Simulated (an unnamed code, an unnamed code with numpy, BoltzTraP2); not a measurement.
# Strain and the band edges of NaHO, part 2 of 2

Wanted: volume and shear deformation potentials of NaHO, with elastic constants from the same runs. The cell was relaxed beforehand at this level; its volume lies 6.2 % under that of the starting entry.

unnamed code; DFT PBEsol, scalar-relativistic, plane waves, PAW.

So far. Step 5 (Strained cell: uniform, -0.5 %): The pressure is 0.52 GPa.

## 8. Strained cell: along z, +0.5 %

A stretch along z gives the potentials and stresses for that axis.

The cell differs from the one that the last finished run ended in (a 3.274 → 3.289 Å, b 3.274 → 3.289 Å, c 3.279 → 3.289 Å).

The input, input.yaml:

```yaml
crystal:
  lattice:
    - [1.8737503579, 1.0818101119, 2.4766455013]
    - [-1.8737503579, 1.0818101119, 2.4766455013]
    - [0.0, -2.1636207086, 2.4766452874]
  atoms:
    - { symbol: Na, position: [0.0180527677, 0.0180527677, 0.0180527677] }
    - { symbol: H, position: [0.613417836, 0.613417836, 0.613417836] }
    - { symbol: O, position: [0.4817343962, 0.4817343962, 0.4817343962] }
kpoints:
  mp_grid: { grid: [6, 6, 6] }
hamiltonian:
  xc: pbesol
scf:
  occupations: { method: gaussian, width: 0.01 }
  n_extra_bands: 7
output:
  forces: true
  stress: true
  eigenvalues: true
  eigenstates: { kpoints: [[0.0, 0.0, 0.0], [0.0, 0.0, 0.0]] }
  write_potential: true
  volumetric_format: npy
relax:
  adjacent_minimum: "off"
  f_tol: 0.002
  max_steps: 30
```

The run is started by

```
$ dft run input.yaml --threads 2 --pin off --max-ram 5120MiB --backend cpu --events-out ev --progress --plain --runs-dir out
```

Numbers of over 12 decimals in the logs are rounded to 6 here.

The log of the run:

```text
[...]
Crystal: 3 atoms, lattice volume = 30.122 Å³
Basis set: ecut = 420 eV, 603 PW (Γ), exchange–correlation on 48×48×48 points (8 copies of the dense FFT grid, shifted against one another)
Bands: 15, of which v1, the nominal top of the filled ones, is band 8 counted from 1 (7 counted from 0)
Symmetry: 6 space group operations
[...]
k-point 31: bands = [... 4 lower, -14.4605, -3.1631, 1.4922, 1.4922, 9.3179, 12.3661, 15.5770, 15.5770, ... 3 higher]
--- Relaxed structure (7 steps of the walk, 7 accepted, 0 SCFs on fresh bases) ---
  F+E_penalty+E_count = -2053.70088456 eV   max|allowed force component| = 2.148e-4 eV/Å
  atoms:
    - { symbol: Na, position: [0.018538, 0.018538, 0.018538] }
    - { symbol: H, position: [0.612846, 0.612846, 0.612846] }
    - { symbol: O, position: [0.481821, 0.481821, 0.481821] }
[key lines of the parts left out:]
SCF converged after 2 iterations
Free energy (F): -2053.700885 eV
Fermi energy:    3.778614 eV
P = ⅓ Tr σ = -0.1346 GPa (-1.346 kbar)
```

Elapsed: 5.6 s, on 2 threads of Arm Neoverse V1, shared host; peak memory 0.28 GiB.

From the run's Fermi level; bands 1 to 8 are filled. Levels at the listed points:

```tsv
k1	k2	k3	band 6 (eV)	band 7 (eV)	band 8 (eV)	band 9 (eV)	band 10 (eV)	band 11 (eV)
0	0	0	-4.973	-1.694	-1.694	1.694	11.52	11.52
0	0	0	-4.973	-1.694	-1.694	1.694	11.52	11.52
```

## 9. Strained cell: along z, -0.5 %

The same strain reversed: the difference of the two runs gives the linear term.

The cell differs from the one that the last finished run ended in (a 3.289 → 3.270 Å, b 3.289 → 3.270 Å, c 3.289 → 3.270 Å, α 69.5 → 69.9°, β 69.5 → 69.9°, γ 69.5 → 69.9°).

Changes to input.yaml since step 8:

```diff
@@ -2,5 +2,5 @@
   lattice:
-    - [1.8737503579, 1.0818101119, 2.4766455013]
-    - [-1.8737503579, 1.0818101119, 2.4766455013]
-    - [0.0, -2.1636207086, 2.4766452874]
+    - [1.8737503579, 1.0818101119, 2.4520022625]
+    - [-1.8737503579, 1.0818101119, 2.4520022625]
+    - [0.0, -2.1636207086, 2.4520020507]
   atoms:
```

The log of the run:

```text
[...]
Crystal: 3 atoms, lattice volume = 29.822 Å³
Basis set: ecut = 420 eV, 603 PW (Γ), exchange–correlation on 48×48×48 points (8 copies of the dense FFT grid, shifted against one another)
Bands: 15, of which v1, the nominal top of the filled ones, is band 8 counted from 1 (7 counted from 0)
Symmetry: 6 space group operations
[...]
k-point 31: bands = [... 4 lower, -14.3781, -3.0994, 1.5446, 1.5446, 9.3925, 12.6013, 15.6350, 15.6350, ... 3 higher]
--- Relaxed structure (4 steps of the walk, 4 accepted, 0 SCFs on fresh bases) ---
  F+E_penalty+E_count = -2053.70107243 eV   max|allowed force component| = 1.797e-3 eV/Å
  atoms:
    - { symbol: Na, position: [0.017764, 0.017764, 0.017764] }
    - { symbol: H, position: [0.613893, 0.613893, 0.613893] }
    - { symbol: O, position: [0.481548, 0.481548, 0.481548] }
[key lines of the parts left out:]
SCF converged after 2 iterations
Free energy (F): -2053.701072 eV
Fermi energy:    3.870246 eV
P = ⅓ Tr σ = 0.1475 GPa (1.475 kbar)
```

Run time: 3.5 s. Hardware: 2 threads; peak memory 0.28 GiB.

From the run's Fermi level; bands 1 to 8 are filled. Levels at the listed points:

```tsv
k1	k2	k3	band 6 (eV)	band 7 (eV)	band 8 (eV)	band 9 (eV)	band 10 (eV)	band 11 (eV)
0	0	0	-4.974	-1.708	-1.708	1.708	11.49	11.49
0	0	0	-4.974	-1.708	-1.708	1.708	11.49	11.49
```

## 10. Deformation potentials

Levels of different cells share no zero. Differences between bands need none; single edges are taken against the potential at the nuclei and a deep semicore band.

This step: DFT PBEsol, scalar-relativistic, plane waves, PAW (unnamed code with numpy post-processing).

This step gave:

* conduction volume potential: -1.955 eV, from the deepest semicore band
* valence volume potential: 1.631 eV, from the deepest semicore band
* longitudinal constants: 37.3, 37.3, 50.3 GPa, along x, y and z of the run's Cartesian frame, ions relaxed
* modulus for uniform scaling (Voigt): 33.1 GPa
* bulk modulus: 32 GPa
* volume deformation potential of the gap: -3.586 eV, dE_gap/dlnV
* pressure coefficient of the gap: 106.8 meV/GPa

Central differences at +-0.005; hydro per unit volume strain; mean over a degenerate set; potential at the nuclei: smooth potential under a Gaussian of 0.2 Å, mean over atoms; neither reference gives absolute potentials. Deformation, by row:

```tsv
strain	band	point	kx (Å⁻¹)	ky (Å⁻¹)	kz (Å⁻¹)	dE/d(strain), from the electrostatic potential at the nuclei (eV)	the same from the deepest semicore band (eV)	lowest branch less the mean (eV)	highest branch less the mean (eV)
hydro	conduction	Γ	0	0	0	-3.64	-1.955	-	-
hydro	valence	Γ	0	0	0	-0.055	1.631	0	0
xx	conduction	Γ	0	0	0	-4.11	-1.844	-	-
xx	valence	Γ	0	0	0	-0.124	2.142	-0.734	0.734
zz	conduction	Γ	0	0	0	-2.57	-1.977	-	-
zz	valence	Γ	0	0	0	0.25	0.843	0	0
```

One per cent more volume, by uniform scaling, moves the gap of 3.40 eV by -36 meV.

## 11. What came out

```yaml
conduction_volume_potential: -1.955 eV, from the deepest semicore band
valence_volume_potential: 1.631 eV, from the deepest semicore band
longitudinal_constants: 37.3, 37.3, 50.3 GPa, along x, y and z of the run's Cartesian frame, ions relaxed
modulus_for_uniform_scaling_voigt: 33.1 GPa
bulk_modulus: 32 GPa
volume_deformation_potential_of_the_gap: -3.586 eV, dE_gap/dlnV
pressure_coefficient_of_the_gap: 106.8 meV/GPa
```

**Reading.** The gap changes by -3.59 eV per unit of uniform volume strain, and by 107 meV per GPa of hydrostatic pressure. Uniform shrinking of the cell opens the gap. Differences between bands need no reference. Shifts of a single edge depend on the reference, and neither one used here is absolute. An elastic constant combination is negative: this structure is mechanically unstable. Heavy hole masses rest on level differences of a few meV, which the changing plane-wave count disturbs at this cutoff; they can be off by a quarter. Below cubic symmetry pressure strains the axes unequally, so the pressure coefficient is built from the potentials along the axes and differs from −a/B.

[Launcher and loader lines and one remark on files are left out of these logs.]

[Logs are printed without paths, hosts, clocks, repeated set-up lines and the standing remarks that a program may print on its own settings, such as how far it seeks lower states.]

[Hosts, paths, dates, database ids (printed as entryN), source tags and the programs' standing remarks are cut or masked in the printed files.]
